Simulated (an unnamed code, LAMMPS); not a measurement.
## Molecular dynamics of amorphous 62In2O3-38SiO2 (mol %) (89 atoms)

Aim: follow amorphous 62In2O3-38SiO2 (mol %) (89 atoms) for a short time with forces from DFT, then look at structure and electrons in the last frame.

Calculated with the unnamed code; Kohn-Sham DFT, PBEsol, PAW (set soft_2), plane waves.

## 1. Starting point

The cell holds 89 atoms: 26 In, 8 Si and 55 O. Cell: a = 10.779 Å, b = 10.779 Å, c = 10.779 Å, α = 90.0°, β = 90.0°, γ = 90.0°. 89 atoms (26 Sc, 8 Si, 55 O) placed at random at 3.2 g/cm³, melted at 5000 K for 10 ps at fixed volume with the Morse and Coulomb pair potential with partial charges (Pedone, Malavasi, Menziani, Cormack and Segre, J. Phys. Chem. B 110, 11780 (2006)). Quenched from 5000 K to 300 K at 50 K/ps and fixed volume, held 10 ps at zero pressure, then minimised at fixed cell. Then Sc was replaced by In and the cell scaled by 1.031 (the potential has no terms for the new elements, so the cell is a start for a DFT relaxation).

Before any run, some limits are plain. The quench rate of 50 K/ps is orders of magnitude faster than experiment, which tends to freeze in extra defects. The starting topology of bonds comes from the classical model. The Brillouin zone is sampled at Γ only, in a cell whose shortest periodic width is 11 Å.

## 2. Making the structure

A classical potential makes the cell, at a small fraction of what the same run would cost in DFT.

This step: classical MD, Morse and Coulomb pair potential with partial charges (Pedone, Malavasi, Menziani, Cormack and Segre, J. Phys. Chem. B 110, 11780 (2006)) (LAMMPS 22 Jul 2025 - Update 4).

Input file in.lmp:

```
# melt-quench of Sc26Si8O55
units metal
atom_style charge
boundary p p p
region box block 0 10.5643 0 10.5643 0 10.5643
create_box 3 box
mass 1 44.9559   # Sc
mass 2 28.0850   # Si
mass 3 15.9990   # O
create_atoms 1 random 26 646084 NULL overlap 1.5 maxtry 2000
create_atoms 2 random 8 646091 NULL overlap 1.5 maxtry 2000
create_atoms 3 random 55 646098 NULL overlap 1.5 maxtry 2000
pair_style hybrid/overlay pedone 5.5 coul/long 8.0
pair_coeff * * coul/long
pair_coeff 1 3 pedone 0.000333 3.144445 3.200000 2.6   # Sc-O
pair_coeff 2 3 pedone 0.340554 2.006700 2.100000 1   # Si-O
pair_coeff 3 3 pedone 0.042395 1.379316 3.618701 22   # O-O
set type 1 charge 1.8
set type 2 charge 2.4
set type 3 charge -1.2
kspace_style pppm 1.0e-4
neigh_modify delay 0 every 1 check yes
thermo_style custom step time temp pe press density
thermo_modify norm yes
timestep 0.002
thermo 100
min_style cg
minimize 1e-4 1e-4 200 2000
reset_timestep 0
velocity all create 5000 646085 mom yes dist gaussian
fix lim all nve/limit 0.05
fix lan all langevin 5000 5000 0.2 646086 zero yes
thermo 500
run 1000 post no
# [... 10 lines left out ...]
thermo 1666
fix md all npt temp 300 300 0.2 iso 0 0 2
run 5000 post no
unfix md
thermo 100
min_style cg
minimize 0 1e-3 2000 20000
write_dump all custom glass.dump id type xs ys zs modify sort id
```

Run with:

```console
> lmp -in in.lmp -log none -nocite
```

Numbers of over 12 decimals in the logs are rounded to 6 here.

Output:

```text
LAMMPS (22 Jul 2025 - Update 4)
Created orthogonal box = (0 0 0) to (10.5643 10.5643 10.5643)
Created 26 atoms
Created 8 atoms
Created 55 atoms
PPPM initialization ...
  G vector (1/distance) = 0.3852853
  grid = 12 12 12
  estimated relative force accuracy = 4.8377065e-05
   Step          Time           Temp          PotEng         Press         Density
         0   0              0              0.39552257     1191827.8      3.2019734
        96   0.192          0             -12.924817     -4313.4151      3.2019734
96 steps with 89 atoms
Minimization stats:
  Stopping criterion = energy tolerance
  Energy initial, next-to-last, final =
     0.395522572243555  -12.9236640176614  -12.9248172520957
  Force two-norm initial, final = 347.36535 1.6832957
  Iterations, force evaluations = 96 128
   Step          Time           Temp          PotEng         Press         Density
         0   0              5000          -12.924817      47211.138      3.2019734
       500   1              2164.4902     -12.657182      8871.5308      3.2019734
      1000   2              2173.4279     -12.668731      52838.076      3.2019734
1000 steps with 89 atoms
   Step          Time           Temp          PotEng         Press         Density
[... 2 lines left out ...]
      2499   4.998          4685.9538     -12.287492      63277.033      3.2019734
      3332   6.664          5310.5091     -12.208738      135135.79      3.2019734
      4165   8.33           4553.7229     -12.163632      159668.95      3.2019734
      4998   9.996          4747.5145     -12.267754      91980.912      3.2019734
      5831   11.662         5428.5909     -12.199143      121260.28      3.2019734
[... 1 line left out ...]
5000 steps with 89 atoms
   Step          Time           Temp          PotEng         Press         Density
[... 12 lines left out ...]
47000 steps with 89 atoms
   Step          Time           Temp          PotEng         Press         Density
[... 3 lines left out ...]
     56644   113.288        335.51091     -13.007247      11932.337      3.3430058
     58000   116            335.51144     -13.010037      3357.1246      3.3035803
5000 steps with 89 atoms
   Step          Time           Temp          PotEng         Press         Density
     58000   116            335.51144     -13.010036      3358.6068      3.3035803
     58018   116.036        335.51144     -13.043764     -4664.4312      3.3035803
18 steps with 89 atoms
Minimization stats:
  Stopping criterion = linesearch alpha is zero
  Energy initial, next-to-last, final =
     -13.0100355425161  -13.0437644304594  -13.0437644304594
  Force two-norm initial, final = 10.769781 0.31800425
  Iterations, force evaluations = 18 67
```

## 3. Single point at the start

A single point comes first, to see the forces before anything moves.

Input file input.yaml:

```yaml
crystal:
  lattice:
    - [10.77896, 0.0, 0.0]
    - [0.0, 10.77896, 0.0]
    - [0.0, 0.0, 10.77896]
  atoms:
    - { symbol: In, position: [0.53422, 0.4316, 0.2555] }
    - { symbol: In, position: [0.33028, 0.69431, 0.54693] }
    - { symbol: In, position: [0.42268, 0.68073, 0.92719] }
    - { symbol: In, position: [0.87413, 0.13303, 0.63822] }
    - { symbol: In, position: [0.59191, 0.18413, 0.77094] }
    - { symbol: In, position: [0.13772, 0.66649, 0.06599] }
    - { symbol: In, position: [0.79184, 0.60899, 0.41451] }
    - { symbol: In, position: [0.254, 0.36341, 0.04334] }
    - { symbol: In, position: [0.66413, 0.79273, 0.23733] }
    - { symbol: In, position: [0.3356, 0.90668, 0.724] }
    - { symbol: In, position: [0.09958, 0.60557, 0.37106] }
    - { symbol: In, position: [0.45962, 0.05096, 0.29522] }
    - { symbol: In, position: [0.22083, 0.5179, 0.77111] }
    - { symbol: In, position: [0.06446, 0.38473, 0.5509] }
    - { symbol: In, position: [0.67562, 0.2416, 0.05074] }
    - { symbol: In, position: [0.93523, 0.31929, 0.86117] }
    - { symbol: In, position: [0.66026, 0.89486, 0.90048] }
    - { symbol: In, position: [0.62637, 0.90545, 0.56274] }
    - { symbol: In, position: [0.75868, 0.37909, 0.5466] }
    - { symbol: In, position: [0.74561, 0.57143, 0.03379] }
    - { symbol: In, position: [0.1571, 0.06497, 0.48141] }
    - { symbol: In, position: [0.02963, 0.95437, 0.88118] }
    - { symbol: In, position: [0.97627, 0.37087, 0.18769] }
    - { symbol: In, position: [0.39219, 0.04358, 0.96595] }
    - { symbol: In, position: [0.75231, 0.11871, 0.30968] }
    - { symbol: In, position: [0.26068, 0.21447, 0.7737] }
    - { symbol: Si, position: [0.68148, 0.63729, 0.73961] }
    - { symbol: Si, position: [0.92018, 0.90135, 0.11939] }
    - { symbol: Si, position: [0.01562, 0.848, 0.56371] }
    - { symbol: Si, position: [0.95935, 0.68047, 0.80435] }
    - { symbol: Si, position: [0.3818, 0.7372, 0.24018] }
    - { symbol: Si, position: [0.46009, 0.4148, 0.59183] }
    - { symbol: Si, position: [0.3021, 0.30048, 0.35899] }
    - { symbol: Si, position: [0.13947, 0.08768, 0.16173] }
    - { symbol: O, position: [0.73717, 0.27912, 0.86869] }
    - { symbol: O, position: [0.8377, 0.23044, 0.1705] }
    - { symbol: O, position: [0.80557, 0.94272, 0.21132] }
    - { symbol: O, position: [0.6329, 0.75197, 0.04061] }
    - { symbol: O, position: [0.03791, 0.00596, 0.07511] }
    - { symbol: O, position: [0.67187, 0.44904, 0.38906] }
    - { symbol: O, position: [0.00746, 0.7854, 0.15894] }
    - { symbol: O, position: [0.31858, 0.14787, 0.38669] }
    - { symbol: O, position: [0.61166, 0.03212, 0.41511] }
    - { symbol: O, position: [0.47202, 0.56339, 0.57702] }
    - { symbol: O, position: [0.57932, 0.18302, 0.21388] }
    - { symbol: O, position: [0.96165, 0.79903, 0.70071] }
    - { symbol: O, position: [0.1209, 0.23811, 0.1285] }
    - { symbol: O, position: [0.91074, 0.33192, 0.66323] }
    - { symbol: O, position: [0.85161, 0.89828, 0.97434] }
    - { symbol: O, position: [0.18833, 0.54886, 0.54527] }
    - { symbol: O, position: [0.96965, 0.9904, 0.54403] }
    - { symbol: O, position: [0.35101, 0.35169, 0.2212] }
    - { symbol: O, position: [0.74702, 0.56781, 0.62186] }
    - { symbol: O, position: [0.95854, 0.11963, 0.81477] }
    - { symbol: O, position: [0.40664, 0.36551, 0.45245] }
    - { symbol: O, position: [0.27502, 0.54327, 0.96154] }
    - { symbol: O, position: [0.17203, 0.88463, 0.58156] }
    - { symbol: O, position: [0.69693, 0.77619, 0.43116] }
    - { symbol: O, position: [0.2891, 0.04937, 0.13631] }
    - { symbol: O, position: [0.94432, 0.48311, 0.42268] }
    - { symbol: O, position: [0.99249, 0.74425, 0.46099] }
    - { symbol: O, position: [0.82054, 0.21082, 0.46508] }
    - { symbol: O, position: [0.3634, 0.23549, 0.94494] }
    - { symbol: O, position: [0.90896, 0.44864, 0.01583] }
    - { symbol: O, position: [0.78336, 0.63617, 0.21744] }
    - { symbol: O, position: [0.57231, 0.58763, 0.83059] }
    - { symbol: O, position: [0.58367, 0.33243, 0.63403] }
    - { symbol: O, position: [0.41712, 0.09739, 0.72698] }
    - { symbol: O, position: [0.70388, 0.04704, 0.68604] }
    - { symbol: O, position: [0.66405, 0.78813, 0.72519] }
    - { symbol: O, position: [0.45251, 0.87292, 0.88562] }
    - { symbol: O, position: [0.30237, 0.70208, 0.75035] }
    - { symbol: O, position: [0.43669, 0.85644, 0.5658] }
    - { symbol: O, position: [0.47514, 0.61847, 0.24798] }
    - { symbol: O, position: [0.05258, 0.74689, 0.90949] }
    - { symbol: O, position: [0.03185, 0.56195, 0.75391] }
    - { symbol: O, position: [0.15975, 0.33381, 0.38507] }
    - { symbol: O, position: [0.34817, 0.38514, 0.69714] }
    - { symbol: O, position: [0.81583, 0.64254, 0.84789] }
    - { symbol: O, position: [0.1375, 0.34353, 0.86501] }
    - { symbol: O, position: [0.47317, 0.8612, 0.25234] }
    - { symbol: O, position: [0.27441, 0.71531, 0.35104] }
    - { symbol: O, position: [0.21716, 0.00681, 0.85128] }
    - { symbol: O, position: [0.62343, 0.42792, 0.08442] }
    - { symbol: O, position: [0.59375, 0.07774, 0.95423] }
    - { symbol: O, position: [0.14999, 0.20798, 0.61103] }
    - { symbol: O, position: [0.10941, 0.52214, 0.19232] }
    - { symbol: O, position: [0.31429, 0.74468, 0.10312] }
    - { symbol: O, position: [0.09582, 0.05064, 0.30039] }
kpoints:
  mp_grid: { grid: [1, 1, 1] }
hamiltonian:
  xc: pbesol
scf:
  occupations: { method: gaussian, width: 0.05 }
output:
  forces: true
```

Run with:

```console
> dft run input.yaml --threads 4 --pin off --max-ram 8192MiB --backend cpu --events-out ev --progress --plain --runs-dir out
```

Output:

```text
Engine: dft, aarch64-unknown-linux-gnu
Pseudopotentials: kind: paw
Pseudopotential: In, paw, valence charge 13, recommended cutoff 420 eV (normal), In.paw
Pseudopotential: Si, paw, valence charge 4, recommended cutoff 420 eV (normal), Si.paw
Pseudopotential: O, paw, valence charge 6, recommended cutoff 420 eV (normal), O.paw
Functional definition: PBEsol
  exchange = pbesol_x
  correlation = pbesol_c
Crystal: 89 atoms, lattice volume = 1252.364 Å³
Basis set: ecut = 420 eV, 24405 PW (Γ), exchange–correlation on 150×150×150 points (8 copies of the dense FFT grid, shifted against one another)
Bands: 439, of which v1, the nominal top of the filled ones, is band 350 counted from 1 (349 counted from 0)
Symmetry: 1 space group operations
Space group: P1 (ITA 1), of the structure as read, at distance tolerance 1.1e-4 Å
k-points: 1
Non-local potential: In, projectors of the file, l = 0: 2, l = 1: 2, l = 2: 2, l = 3: 2
Non-local potential: Si, projectors of the file, l = 0: 2, l = 1: 2, l = 2: 2
Non-local potential: O, projectors of the file, l = 0: 2, l = 1: 2, l = 2: 1
PAW form: soft (Blöchl's): semilocal exchange-correlation on the pseudo side does not see the compensation charge
PAW frozen core: In, regenerated for the run's functional, and the local potential with it (the file was generated under x = pbe(κ = 0.804, μ = 0.219515), c = pbe(β = 0.066725))
PAW frozen core: Si, regenerated for the run's functional, and the local potential with it (the file was generated under x = pbe(κ = 0.804, μ = 0.219515), c = pbe(β = 0.066725))
PAW frozen core: O, regenerated for the run's functional, and the local potential with it (the file was generated under x = pbe(κ = 0.804, μ = 0.219515), c = pbe(β = 0.066725))
PAW one-centre angular grid: In, 590 points (default); XC on 64 Gauss nodes
PAW one-centre angular grid: Si, 110 points (default); XC on 64 Gauss nodes
PAW one-centre angular grid: O, 110 points (default); XC on 64 Gauss nodes
Initial density: superposition of atomic densities (neutral atoms: chi_scale 0, normalization atom), corrected by the library's trained network
Initial wavefunctions: pseudopotential atomic-orbital guess
Functional: x = pbesol(κ = 0.804, μ = 0.123457), c = pbesol(β = 0.046)
SCF iter   1: F=—  HF=-179496.370485 eV  |F-HF|=—  |Δ(HF+E_count)|=         —  Δρ=1.45e-2  dr2=2.16e0  ethr=1.77e-3  ⟨swp⟩=6.0  Hψ=1871  notcnv=0  defer=8
preconditioner: auto → Resta (q_TF=auto, 2.476 Å⁻¹)  ε∞=4.2  [insulator: Δε(μ)=0.546 eV  Ē_g=15.528 eV  σ=0.050 eV  W_gap=1.00  n_scr=340 (ndim 8)  ℏωp=27.8 eV  f_vac=0.085  D(μ)=0.00/eV (n_scr^D=0)  ε∞_Penn≈4.2]
SCF iter   2: F=—  HF=-179495.802885 eV  |F-HF|=—  |Δ(HF+E_count)|=   5.68e-1  Δρ=3.12e-3  dr2=8.63e-2  ethr=3.09e-4  ⟨swp⟩=2.0  Hψ=837  notcnv=0  defer=85
SCF iter   3: F=—  HF=-179495.785142 eV  |F-HF|=—  |Δ(HF+E_count)|=   1.77e-2  Δρ=1.15e-3  dr2=1.91e-2  ethr=1.23e-5  ⟨swp⟩=2.0  Hψ=686  notcnv=0  defer=52
automatic band count: iteration 3 solves 406 bands in place of 439: the levels show a gap, and the empty bands left out lie too high to hold charge; the band table lists the bands solved (type scf.n_extra_bands for more)
SCF iter   4: F=—  HF=-179495.783960 eV  |F-HF|=—  |Δ(HF+E_count)|=   1.18e-3  Δρ=7.27e-4  dr2=6.89e-3  ethr=2.73e-6  ⟨swp⟩=2.0  Hψ=652  notcnv=0  defer=52
SCF iter   5: F=—  HF=-179495.783293 eV  |F-HF|=—  |Δ(HF+E_count)|=   6.67e-4  Δρ=2.29e-4  dr2=8.17e-4  ethr=9.85e-7  ⟨swp⟩=2.0  Hψ=652  notcnv=0  defer=52
SCF iter   6: F=—  HF=-179495.783381 eV  |F-HF|=—  |Δ(HF+E_count)|=   8.89e-5  Δρ=1.32e-4  dr2=2.24e-4  ethr=1.17e-7  ⟨swp⟩=2.0  Hψ=688  notcnv=0  defer=52
SCF iter   7: F=—  HF=-179495.783386 eV  |F-HF|=—  |Δ(HF+E_count)|=   4.62e-6  Δρ=4.43e-5  dr2=2.76e-5  ethr=3.20e-8  ⟨swp⟩=2.0  Hψ=678  notcnv=0  defer=52
SCF iter   8: F=—  HF=-179495.781358 eV  |F-HF|=—  |Δ(HF+E_count)|=   2.03e-3  Δρ=3.31e-5  dr2=1.27e-5  ethr=3.94e-9  ⟨swp⟩=2.0  Hψ=756  notcnv=0  defer=52
SCF iter   9: F=—  HF=-179495.781359 eV  |F-HF|=—  |Δ(HF+E_count)|=   6.08e-7  Δρ=7.49e-6  dr2=7.67e-7  ethr=1.82e-9  ⟨swp⟩=2.0  Hψ=704  notcnv=0  defer=52
SCF iter  10: F=—  HF=-179495.781360 eV  |F-HF|=—  |Δ(HF+E_count)|=   7.78e-7  Δρ=4.53e-6  dr2=2.76e-7  ethr=1.10e-10  ⟨swp⟩=2.0  Hψ=703  notcnv=0  defer=52
SCF iter  11: F=—  HF=-179495.781360 eV  |F-HF|=—  |Δ(HF+E_count)|=   1.66e-7  Δρ=3.58e-6  dr2=1.52e-7  ethr=1.43e-11  ⟨swp⟩=4.0  Hψ=1275  notcnv=0
SCF iter  12: F=-179495.781360 eV  HF=-179495.781360 eV  |F-HF|=4.07e-10  |Δ(HF+E_count)|=   1.37e-8  Δρ=9.93e-7  dr2=1.24e-8  ethr=1.43e-11  ⟨swp⟩=4.0  Hψ=1145  notcnv=0
SCF 1 converged in 12 iterations: F = -179495.781360 eV  dr2 = 1.24e-8
  greatest PAW one-centre occupation: 0.991 electrons in one spin orbital (limit 2), on the In atom at site 18 (counted from 0), in its partial waves of l = 2
SCF converged after 12 iterations
Free energy (F): -179495.781360 eV
Harris-Foulkes:  -179495.781360 eV  (|F-HF|=4.07e-10)
Internal energy: -179495.781360 eV  (E = F + TS)
E sigma→0 (E₀):  -179495.781360 eV
Fermi energy:    6.753279 eV
--- Per-component energies (eV) ---
  E_band       = -1659.297312
  E_kinetic    = 16298.489864
  E_local      = -54130.699348  (includes V_loc(G=0)·N_el)
  E_nonlocal   = 12524.066400
  E_hartree    = 20882.568496
  E_xc         = -9926.780454
  E_vxc        = -8034.471540  (∫ρ·V_xc dr)
  E_paw        = -118706.282326  (= ΣΔE_a)
  E_vpaw       = -10081.953151  (= ΣTr[D̂ρ^β])
  E_aug_tail   = 0.134717  (compensation charges beyond the density's cutoff)
  E_ewald      = -46445.605494
  E_core_change = 8.326785  (= ΣΔE_core)
  E_smearing   = -0.000000  (= −TS)
  E_closure    = 0.000000  (closes the sum)
  Σ components = -179495.781360   (vs F -179495.781360, Δ=0.00e0)
--- Forces (eV/Å), atoms counted from 1 ---
  atom   1  In     0.21921089     0.46830694     0.47813603
  atom   2  In     0.61133518    -0.88111757    -0.17412679
  atom   3  In     0.66253522     0.35847682    -0.24585744
  atom   4  In     0.26952565    -1.00711741     0.15522952
  atom   5  In    -0.22861436    -0.31471963    -0.23414711
  atom   6  In    -0.69645502     0.63649129     0.12157566
  atom   7  In    -0.55120552     0.86054469    -0.35370767
  atom   8  In     0.21927052    -0.93900912    -0.05388777
  atom   9  In     0.16165378    -0.46142122    -0.13216126
  atom  10  In    -0.17979749     0.22457155    -0.08751979
  atom  11  In     0.43094781     0.35749292     0.44249859
  atom  12  In    -0.35328496     0.37722362    -0.02503322
  atom  13  In    -0.38038618     0.51247595    -0.61497175
  atom  14  In     0.92046819    -0.14516171    -0.15480275
[...]
atom  88  O     -0.16871587     0.02711924    -0.40691559
  atom  89  O     -0.11098567     0.10497287     0.05844715
  max |Σ_I F_I| component: 1.71e-5 eV/Å
```

The job ended after 33 s (4 threads of Arm Neoverse N1, shared host; peak memory 1.8 GiB).

Numbers from this run:

```
free energy            : -179495.7814 eV
free energy per atom   : -2016.8065 eV/atom
SCF cycles             : 12
r.m.s. force component : 0.3901 eV/Å
longest force          : 1.835 eV/Å
Fermi energy           : 6.753 eV
```

The r.m.s. force component of 0.39 eV/Å sets the starting point.

Neighbours are counted within 2.52 Å (O-In), 2.16 Å (O-Si), 2.90 Å (In-In).

Length of the force by element and coordination:

| element | coordination | atoms | mean length of the force (eV/Å) | spread | least | most |
| --- | --- | --- | --- | --- | --- | --- |
| In | all | 26 | 0.697 | 0.243 | 0.301 | 1.12 |
| In | 4 | 2 | 0.650 | 0.0538 | 0.597 | 0.704 |
| In | 5 | 19 | 0.678 | 0.226 | 0.352 | 1.09 |
| In | 6 | 5 | 0.789 | 0.317 | 0.301 | 1.12 |
| O | all | 55 | 0.430 | 0.181 | 0.162 | 0.990 |
| O | 2 | 10 | 0.555 | 0.207 | 0.164 | 0.905 |
| O | 3 | 37 | 0.412 | 0.170 | 0.162 | 0.990 |
| O | 4 | 8 | 0.355 | 0.111 | 0.233 | 0.552 |
| Si | all | 8 | 1.31 | 0.296 | 0.904 | 1.84 |

(Part 1 of 3 ends here.)

[Logs are printed without paths, hosts, clocks, repeated set-up lines and the standing remarks that a program may print on its own settings, such as how far it seeks lower states.]

[Hosts, paths, dates, database ids (printed as entryN), source tags and the programs' standing remarks are cut or masked in the printed files.]
